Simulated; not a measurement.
**EuO: which magnetic order is lowest**

Does EuO prefer parallel or opposed moments?

Calculated with an electronic-structure code; PBEsol with U = 6 eV on Eu f; plane-wave spin-polarised DFT, collinear, default PAW files, self-consistent single point.

## Step 1: Starting point

It takes space group Fm-3m (No. 225, cubic). The conventional cell has a = 5.144 Å, b = 5.144 Å, c = 5.144 Å, α = 90.00°, β = 90.00°, γ = 90.00°. Nearest to Eu lie 6 O at 2.57 Å. Nearest to O lie 6 Eu at 2.57 Å. Farther neighbours and most contacts between anions are not listed.

## Step 2: Start 1: ferro +

The first start has every moment pointing the same way.

File input.yaml:

```yaml
crystal:
  lattice:
    - [0.0, 2.57195, 2.57195]
    - [2.57195, 0.0, 2.57195]
    - [2.57195, 2.57195, 0.0]
  atoms:
    - { symbol: Eu, position: [0.0, 0.0, 0.0], spin: 7.0 }
    - { symbol: O, position: [0.5, 0.5, 0.5] }
magnetization:
  spin_polarized: true
kpoints:
  mp_grid: { grid: [10, 10, 10] }
hamiltonian:
  xc: pbesol
  hubbard:
    sites: [{ species: Eu, l: f, u_eff: 6.0 }]
    projectors: ortho-atomic
scf:
  occupations: { method: fermi_dirac, width: 0.05 }
  lower_state_search: "off"
checkpoint:
  write: ground.run
  compress: false
  write_wavefunctions: false
  write_every: 100000
```

Started as:

```bash
$ dft run input.yaml --threads 4 --pin off --max-ram 8192MiB --backend cpu --events-out ev --progress --plain --runs-dir out
```

Numbers of over 12 decimals in the logs are rounded to 6 here.

Output:

```text
Engine: dft, aarch64-unknown-linux-gnu
Pseudopotentials: kind: paw
Pseudopotential: Eu, paw, valence charge 17, recommended cutoff 420 eV (normal), Eu.paw
Pseudopotential: O, paw, valence charge 6, recommended cutoff 420 eV (normal), O.paw
Functional definition: PBEsol
  exchange = pbesol_x
  correlation = pbesol_c
Crystal: 2 atoms, lattice volume = 34.027 Å³
Basis set: ecut = 420 eV, 645 PW (Γ)
Bands: 19, of which v1, the nominal top of the filled ones, is band 12 counted from 1 (11 counted from 0)
Symmetry: 48 space group operations
Space group: Fm-3m (ITA 225), of the structure as read, at distance tolerance 3.2e-5 Å
Magnetic group: BNS 225.116 (UNI 1618), of the structure as read, at distance tolerance 3.2e-5 Å
k-points: 47 of 1000
Non-local potential: Eu, projectors of the file, l = 0: 3, l = 1: 2, l = 2: 2, l = 3: 3
Non-local potential: O, projectors of the file, l = 0: 2, l = 1: 2, l = 2: 1
PAW form: soft (Blöchl's): semilocal exchange-correlation on the pseudo side does not see the compensation charge
PAW frozen core: Eu, regenerated for the run's functional, and the local potential with it (the file was generated under x = pbe(κ = 0.804, μ = 0.219515), c = pbe(β = 0.066725))
PAW frozen core: O, regenerated for the run's functional, and the local potential with it (the file was generated under x = pbe(κ = 0.804, μ = 0.219515), c = pbe(β = 0.066725))
PAW one-centre angular grid: Eu, 590 points (default); XC on 64 Gauss nodes
PAW one-centre angular grid: O, 110 points (default); XC on 64 Gauss nodes
Initial density: superposition of atomic densities (chi_scale 0.1, normalization cell)
Starting moments: Σ|m| = 7 μB on 1 of 2 sites
Initial wavefunctions: pseudopotential atomic-orbital guess
Functional: x = pbesol(κ = 0.804, μ = 0.123457), c = pbesol(β = 0.046)
SCF iter   1: F=—  HF=-9226.945804 eV  |F-HF|=—  |Δ(HF+E_count)|=         —  Δρ=3.51e-1 (↑3.51e-1 ↓2.73e-1)  dr2=6.36e0  dr2_m=2.94e1  M=7.000 μB ∫|m|=7.216 μB  β_m=1.00  ethr=3.10e-3  ⟨swp⟩=5.8  Hψ=7354  notcnv=0
preconditioner: auto → none  [insulator: Δε(μ)=1.664 eV  Ē_g=14.776 eV  σ=0.050 eV  W_gap=1.00  n_scr=14 (ndim 8)  ℏωp=29.2 eV  f_vac=0.000  D(μ)=0.00/eV (n_scr^D=0)  ε∞_Penn≈4.9]
SCF iter   2: F=—  HF=-9219.458475 eV  |F-HF|=—  |Δ(HF+E_count)|=    7.49e0  Δρ=4.98e-2 (↑4.98e-2 ↓3.07e-2)  dr2=3.80e-1  dr2_m=3.61e-1  M=7.000 μB ∫|m|=7.226 μB  β_m=1.00  ethr=3.10e-3  ⟨swp⟩=3.1  Hψ=5153  notcnv=0  defer=96
SCF iter   3: F=—  HF=-9222.015910 eV  |F-HF|=—  |Δ(HF+E_count)|=    2.56e0  Δρ=1.73e-2 (↑1.73e-2 ↓1.07e-2)  dr2=1.36e-1  dr2_m=1.41e-2  M=7.000 μB ∫|m|=7.209 μB  β_m=1.00  ethr=1.65e-3  ⟨swp⟩=3.6  Hψ=3938  notcnv=0  defer=100
SCF iter   4: F=—  HF=-9225.164161 eV  |F-HF|=—  |Δ(HF+E_count)|=    3.15e0  Δρ=7.36e-3 (↑7.19e-3 ↓7.36e-3)  dr2=1.38e-2  dr2_m=9.28e-3  M=7.000 μB ∫|m|=7.210 μB  β_m=0.30  ethr=5.91e-4  ⟨swp⟩=3.2  Hψ=4176  notcnv=0  defer=108
Mixer restart at iter 4: flushing history
spin-set hold released at iteration 4 (site moments contracting): the magnetisation degrees of freedom join the quasi-Newton model from the next iteration; the mixer history was flushed
SCF iter   5: F=—  HF=-9226.649144 eV  |F-HF|=—  |Δ(HF+E_count)|=    1.48e0  Δρ=8.25e-3 (↑4.77e-3 ↓8.25e-3)  dr2=1.46e-2  dr2_m=8.82e-3  M=7.000 μB ∫|m|=7.204 μB  β_m=0.65  ethr=6.00e-5  ⟨swp⟩=2.6  Hψ=3865  notcnv=0  defer=118
SCF iter   6: F=—  HF=-9228.001697 eV  |F-HF|=—  |Δ(HF+E_count)|=    1.35e0  Δρ=2.22e-2 (↑2.22e-2 ↓5.26e-3)  dr2=1.54e-1  dr2_m=3.50e-2  M=7.000 μB ∫|m|=7.203 μB  β_m=0.48  ethr=6.00e-5  ⟨swp⟩=4.9  Hψ=5884  notcnv=0  defer=149
SCF iter   7: F=—  HF=-9227.950808 eV  |F-HF|=—  |Δ(HF+E_count)|=   5.09e-2  Δρ=3.44e-3 (↑3.44e-3 ↓2.44e-3)  dr2=4.68e-4  dr2_m=2.62e-3  M=7.000 μB ∫|m|=7.201 μB  β_m=0.64  ethr=6.00e-5  ⟨swp⟩=3.8  Hψ=4432  notcnv=0  defer=150
SCF iter   8: F=—  HF=-9227.953617 eV  |F-HF|=—  |Δ(HF+E_count)|=   2.81e-3  Δρ=1.50e-3 (↑1.50e-3 ↓1.05e-3)  dr2=5.72e-4  dr2_m=3.87e-4  M=7.000 μB ∫|m|=7.202 μB  β_m=0.67  ethr=2.03e-6  ⟨swp⟩=2.5  Hψ=3216  notcnv=0  defer=136
SCF iter   9: F=—  HF=-9227.953903 eV  |F-HF|=—  |Δ(HF+E_count)|=   2.86e-4  Δρ=1.10e-3 (↑1.10e-3 ↓1.03e-3)  dr2=1.44e-3  dr2_m=1.33e-5  M=7.000 μB ∫|m|=7.205 μB  β_m=0.47  ethr=2.03e-6  ⟨swp⟩=2.8  Hψ=3136  notcnv=0  defer=136
SCF iter  10: F=—  HF=-9227.953621 eV  |F-HF|=—  |Δ(HF+E_count)|=   2.81e-4  Δρ=2.93e-4 (↑2.93e-4 ↓2.75e-4)  dr2=8.91e-5  dr2_m=3.63e-6  M=7.000 μB ∫|m|=7.204 μB  β_m=0.69  ethr=2.03e-6  ⟨swp⟩=2.2  Hψ=2619  notcnv=0  defer=136
SCF iter  11: F=—  HF=-9227.953607 eV  |F-HF|=—  |Δ(HF+E_count)|=   1.39e-5  Δρ=5.33e-5 (↑5.33e-5 ↓3.01e-5)  dr2=1.51e-6  dr2_m=1.88e-7  M=7.000 μB ∫|m|=7.204 μB  β_m=0.85  ethr=3.87e-7  ⟨swp⟩=2.2  Hψ=2240  notcnv=0  defer=136
SCF iter  12: F=-9227.953607 eV  HF=-9227.953607 eV  |F-HF|=5.76e-9  |Δ(HF+E_count)|=   6.31e-8  Δρ=1.00e-5 (↑1.00e-5 ↓3.32e-6)  dr2=1.53e-8  dr2_m=1.30e-8  M=7.000 μB ∫|m|=7.204 μB  ethr=4.35e-10  ⟨swp⟩=6.8  Hψ=9068  notcnv=0
SCF 1 converged in 12 iterations: F = -9227.953607 eV  dr2 = 1.53e-8
  greatest PAW one-centre occupation: 1.000 electrons in one spin orbital (limit 2), on the Eu atom at site 0 (counted from 0), in its partial waves of l = 0
SCF converged after 12 iterations
Magnetization: 7.0000 μB (15.0000 up, 8.0000 down)
Absolute magnetization: 7.2041 μB (∫|ρ↑−ρ↓|, with the PAW one-centre terms)
Spin contamination: 0.0142 ħ² per cell (⟨S²⟩ above its minimum at these occupations)
Per-site moments (μB) at R_I (Å): [(6.755139, 1.060929), (-0.088581, 1.060929)]
Free energy (F): -9227.953607 eV
Harris-Foulkes:  -9227.953607 eV  (|F-HF|=5.76e-9)
Internal energy: -9227.953133 eV  (E = F + TS)
E sigma→0 (E₀):  -9227.953370 eV
Entropy (-TS):   -0.000474 eV (-0.237 meV/atom)
Fermi energy:    12.705408 eV
--- Per-component energies (eV) ---
  E_band       = 51.465436
  E_kinetic    = 526.225258
  E_local      = -1968.664257  (includes V_loc(G=0)·N_el)
  E_nonlocal   = 530.388670
  E_hartree    = 772.018185
  E_xc         = -249.460574
  E_vxc        = -296.809792  (∫ρ·V_xc dr)
  E_hubbard    = 0.275288  (on-site DFT+U / exact-exchange correction)
  E_vhub       = -20.284743  (the Hubbard potential's part of the band-sum identity)
  E_paw        = -6442.565305  (= ΣΔE_a)
  E_vpaw       = -263.431933  (= ΣTr[D̂ρ^β])
  E_aug_tail   = 0.002400  (compensation charges beyond the density's cutoff)
  E_ewald      = -2396.794917
  E_core_change = 0.622119  (= ΣΔE_core)
  E_smearing   = -0.000474  (= −TS)
  E_closure    = 0.000000  (closes the sum)
  Σ components = -9227.953607   (vs F -9227.953607, Δ=0.00e0)
Occupation matrices written to <dir>
```

Wall time 2.4 s (4 threads of Arm Neoverse N1, shared host); peak memory 0.33 GiB; 7.8 s of CPU time.

In the SCF lines HF is the Harris–Foulkes energy and dr2 the Hartree energy of the density residual, in eV; the loop may stop once dr2 is under the threshold and the program's other checks hold. Hψ counts applications of the Hamiltonian.

Site moment by atom:

| atom | site moment (μB) |
| --- | --- |
| Eu1 | 6.76 |
| O2 | -0.09 |

The run ends ferromagnetic, with moments up to 6.76 μB.

## Step 3: Order 2, typed as antiferro q=(0,1/2,1/2) +−

Wavevectors q are in fractions of the reciprocal vectors of the first cell as typed.

Opposed moments come next; the k mesh has the same density, so that energies compare.

The cell is doubled to 4 atoms to hold this order.

input.yaml, the sections that differ from step 2:

```yaml
crystal:
  lattice:
    - [0.0, 2.57195, 2.57195]
    - [5.1439, 0.0, 5.1439]
    - [5.1439, 2.57195, 2.57195]
  atoms:
    - { symbol: Eu, position: [0.0, 0.0, 0.0], spin: 7.0 }
    - { symbol: Eu, position: [0.0, 0.5, 0.0], spin: -7.0 }
    - { symbol: O, position: [0.5, 0.0, 0.5] }
    - { symbol: O, position: [0.5, 0.5, 0.5] }
kpoints:
  mp_grid: { grid: [10, 5, 10] }
output:
  write_density: true
  write_potential: true
  elf: true
  volumetric_format: npy
# magnetization, hamiltonian, scf, checkpoint: as in step 2
```

Output:

```text
[...]
Crystal: 4 atoms, lattice volume = 68.053 Å³
Basis set: ecut = 420 eV, 1297 PW (Γ)
Bands: 36, of which v1, the nominal top of the filled ones, is band 23 counted from 1 (22 counted from 0)
Symmetry: 16 space group operations
[...]
k-points: 63 of 500
[...]
Starting moments: Σ|m| = 14 μB on 2 of 4 sites
Starting magnetic order: antiferromagnet; a translation exchanges its spin sublattices: spin-degenerate at every k-point
[...]
SCF iter   1: F=—  HF=-18454.240933 eV  |F-HF|=—  |Δ(HF+E_count)|=         —  Δρ=3.15e-1 (↑3.15e-1 ↓3.15e-1)  dr2=1.28e1  dr2_m=5.91e1  M=0.000 μB ∫|m|=14.142 μB  β_m=1.00  ethr=3.10e-3  ⟨swp⟩=5.0  Hψ=8065  notcnv=0  defer=21
[...]
spin=Collinear: Resta preconditioning applied to the charge; magnetization (m = ρ↑ − ρ↓) channel mixes plain (no charge-response kernel on spin).
SCF iter   2: F=—  HF=-18438.730314 eV  |F-HF|=—  |Δ(HF+E_count)|=    1.55e1  Δρ=4.91e-2 (↑4.91e-2 ↓4.91e-2)  dr2=2.52e0  dr2_m=9.80e-1  M=0.000 μB ∫|m|=14.088 μB  β_m=1.00  ethr=3.10e-3  ⟨swp⟩=3.0  Hψ=6310  notcnv=0  defer=471
[...]
SCF iter  15: F=-18455.859236 eV  HF=-18455.859236 eV  |F-HF|=7.81e-9  |Δ(HF+E_count)|=   4.49e-6  Δρ=5.19e-6 (↑5.19e-6 ↓5.19e-6)  dr2=4.55e-9  dr2_m=1.42e-8  M=0.000 μB ∫|m|=14.027 μB  ethr=2.17e-10  ⟨swp⟩=14.4  Hψ=14744  notcnv=0
SCF 1 converged in 15 iterations: F = -18455.859236 eV  dr2 = 4.55e-9
[...]
SCF converged after 15 iterations
Magnetization: 0.0000 μB (23.0000 up, 23.0000 down)
Absolute magnetization: 14.0284 μB (∫|ρ↑−ρ↓|, with the PAW one-centre terms)
[...]
Per-site moments (μB) at R_I (Å): [(6.741182, 1.060929), (-6.741182, 1.060929), (0.030058, 1.060929), (-0.030058, 1.060929)]
Free energy (F): -18455.859236 eV
[...]
Internal energy: -18455.859193 eV  (E = F + TS)
E sigma→0 (E₀):  -18455.859215 eV
Entropy (-TS):   -0.000043 eV (-0.011 meV/atom)
Fermi energy:    12.830084 eV
[...]
--- Band table (eV; the first three rows and the last of 126) ---
  k-point 0 ↑: bands = [... 19 lower, 11.9630, 12.2714, 12.5010, 12.5010, 13.0823, 13.9755, 16.1374, 16.1374, ... 9 higher]
  k-point 1 ↑: bands = [... 19 lower, 11.9452, 12.1873, 12.3101, 12.4106, 13.5081, 14.4948, 16.0914, 16.3485, ... 9 higher]
  k-point 2 ↑: bands = [... 19 lower, 11.9068, 12.0376, 12.0890, 12.2194, 14.4452, 15.6628, 16.0668, 16.9295, ... 9 higher]
  k-point 62 ↓: bands = [... 19 lower, 11.8590, 11.9031, 11.9348, 12.0105, 15.1442, 15.1442, 17.1724, 17.1724, ... 9 higher]
Occupation matrices written to <dir>
```

Run time: 8.4 s. Hardware: 4 threads; peak memory 0.58 GiB; 32 s of CPU time.

Site moment by atom:

| atom | site moment (μB) |
| --- | --- |
| Eu1 | 6.74 |
| Eu2 | -6.74 |
| O3 | 0.03 |
| O4 | -0.03 |

The run ends antiferromagnetic, with moments up to 6.74 μB, 12.0 meV an atom above the first run in free energy.

## Step 4: Order 3, typed as antiferro q=(0,0,1/2) +−

The density is converged from the given moments; the state reached depends on that start.

This order needs a doubled cell of 4 atoms.

This run holds the same structure in another cell (b 7.275 → 3.637 Å, c 6.300 → 7.275 Å, α 30.0 → 60.0°, β 54.7 → 60.0°).

input.yaml, the sections that differ from step 3:

```yaml
crystal:
  lattice:
    - [0.0, 2.57195, 2.57195]
    - [2.57195, 0.0, 2.57195]
    - [5.1439, 5.1439, 0.0]
  atoms:
    - { symbol: Eu, position: [0.0, 0.0, 0.0], spin: 7.0 }
    - { symbol: Eu, position: [0.0, 0.0, 0.5], spin: -7.0 }
    - { symbol: O, position: [0.5, 0.5, 0.25] }
    - { symbol: O, position: [0.5, 0.5, 0.75] }
kpoints:
  mp_grid: { grid: [10, 10, 5] }
# magnetization, hamiltonian, scf, checkpoint: as in step 3
# output: removed
```

Output:

```text
[...]
Crystal: 4 atoms, lattice volume = 68.053 Å³
Basis set: ecut = 420 eV, 1297 PW (Γ)
Bands: 36, of which v1, the nominal top of the filled ones, is band 23 counted from 1 (22 counted from 0)
Symmetry: 12 space group operations
[...]
k-points: 58 of 500
[...]
Starting moments: Σ|m| = 14 μB on 2 of 4 sites
[...]
Per-site moments (μB) at R_I (Å): [(6.746216, 1.060929), (-6.746216, 1.060929), (3.9485482426739594e-16, 1.060929), (-4.2540241164372785e-16, 1.060929)]
Free energy (F): -18455.861499 eV
[...]
Internal energy: -18455.861482 eV  (E = F + TS)
E sigma→0 (E₀):  -18455.861490 eV
Entropy (-TS):   -0.000016 eV (-0.004 meV/atom)
Fermi energy:    12.775251 eV
[...]
Occupation matrices written to <dir>
[key lines of the parts left out:]
SCF converged after 15 iterations
Magnetization: 0.0000 μB (23.0000 up, 23.0000 down)
```

It took 6.3 s on 4 threads; peak memory 0.54 GiB; 23 s of CPU time.

Site moment by atom:

| atom | site moment (μB) |
| --- | --- |
| Eu1 | 6.75 |
| Eu2 | -6.75 |
| O3 | 0.00 |
| O4 | 0.00 |

The run ends antiferromagnetic, with moments up to 6.75 μB, 11.4 meV an atom above the first run in free energy.

## Step 5: The states side by side

Lowest of the starts tried; no proof of the ground state. Ranking, by row:

| typed order | final state | order kept | energy over the lowest (meV an atom) | energy (meV a magnetic atom) | largest moment (μB) | net moment (μB a cell) | atoms |
| --- | --- | --- | --- | --- | --- | --- | --- |
| ferro + | ferromagnetic | yes | 0 | 0 | 6.755 | 7 | 2 |
| antiferro q=(0,0,1/2) +- | antiferromagnetic | yes | 11.43 | 22.86 | 6.746 | 0 | 4 |
| antiferro q=(0,1/2,1/2) +- | antiferromagnetic | yes | 11.99 | 23.99 | 6.741 | 0 | 4 |

## Step 6: Against a Heisenberg model

Couplings from a run on the lowest state (constrained moments), the nearest shells, then any above a tenth of the largest J:

| pair | distance (Å) | mean J (meV) | range within the shell (meV) |
| --- | --- | --- | --- |
| Eu–Eu | 3.64 | 1.49 | 0 |
| Eu–Eu | 5.14 | 0.410 | 0 |
| Eu–Eu | 6.30 | 0.0154 | 0 |
| Eu–Eu | 7.27 | 0.0152 | 0 |
| Eu–Eu | 8.13 | 0.0156 | 0 |
| Eu–Eu | 8.91 | 7.0e-5 | 0 |
| Eu–Eu | 9.62 | 0.0012 | 0 |
| Eu–Eu | 10.29 | 0.00565 | 0 |

With E = −Σ J e·e over ordered pairs, summed pair by pair out to 10.91 Å, the orders cost (meV a magnetic atom):

| typed order | self-consistent | from the couplings |
| --- | --- | --- |
| ferro + | 0.0 | 0.0 |
| antiferro q=(0,0,1/2) +- | 22.9 | 23.7 |
| antiferro q=(0,1/2,1/2) +- | 24.0 | 25.0 |

## Step 7: What came out

| Item | Value |
| --- | --- |
| lowest state found | ferromagnetic (typed ferro +) |
| largest site moment in that state | 6.76 μB |
| net moment a cell in that state | 7 μB |
| next state | antiferromagnetic, 22.9 meV a magnetic atom higher |

**Reading.** Of the runs that finished, the ferromagnetic state from the start «ferro +» lies lowest, with moments up to 6.76 μB, 23 meV a magnetic atom below the next, an antiferromagnetic state. The moments on Eu change by no more than 1 % between the orders, so they keep their size. The couplings rank the orders as the self-consistent runs do; the largest miss is 1.02 meV, on an order at 24.0 meV.

**Limits.** Only 3 distinct collinear end states were compared; further patterns, canted and longer-period orders are not in the ranking. The cell is a database entry; whether it is the phase that this substance takes at low temperature was not checked, so the results belong to this structure alone. The program's own search for lower states was off in the run that this rests on. The 4f shell is half filled, so it carries no orbital moment to first order.

[Logs and program files are shortened in this print: banners, set-up blocks, solver, clock and traceback lines can be left out without a mark of their own.]

[Logs are printed without paths, hosts, clocks, repeated set-up lines and the standing remarks that a program may print on its own settings, such as how far it seeks lower states.]

[Hosts, paths, dates, database ids (printed as entryN), source tags and the programs' standing remarks are cut or masked in the printed files.]

[Where a cell is said to come from a database of computed structures, the database is the Materials Project.]
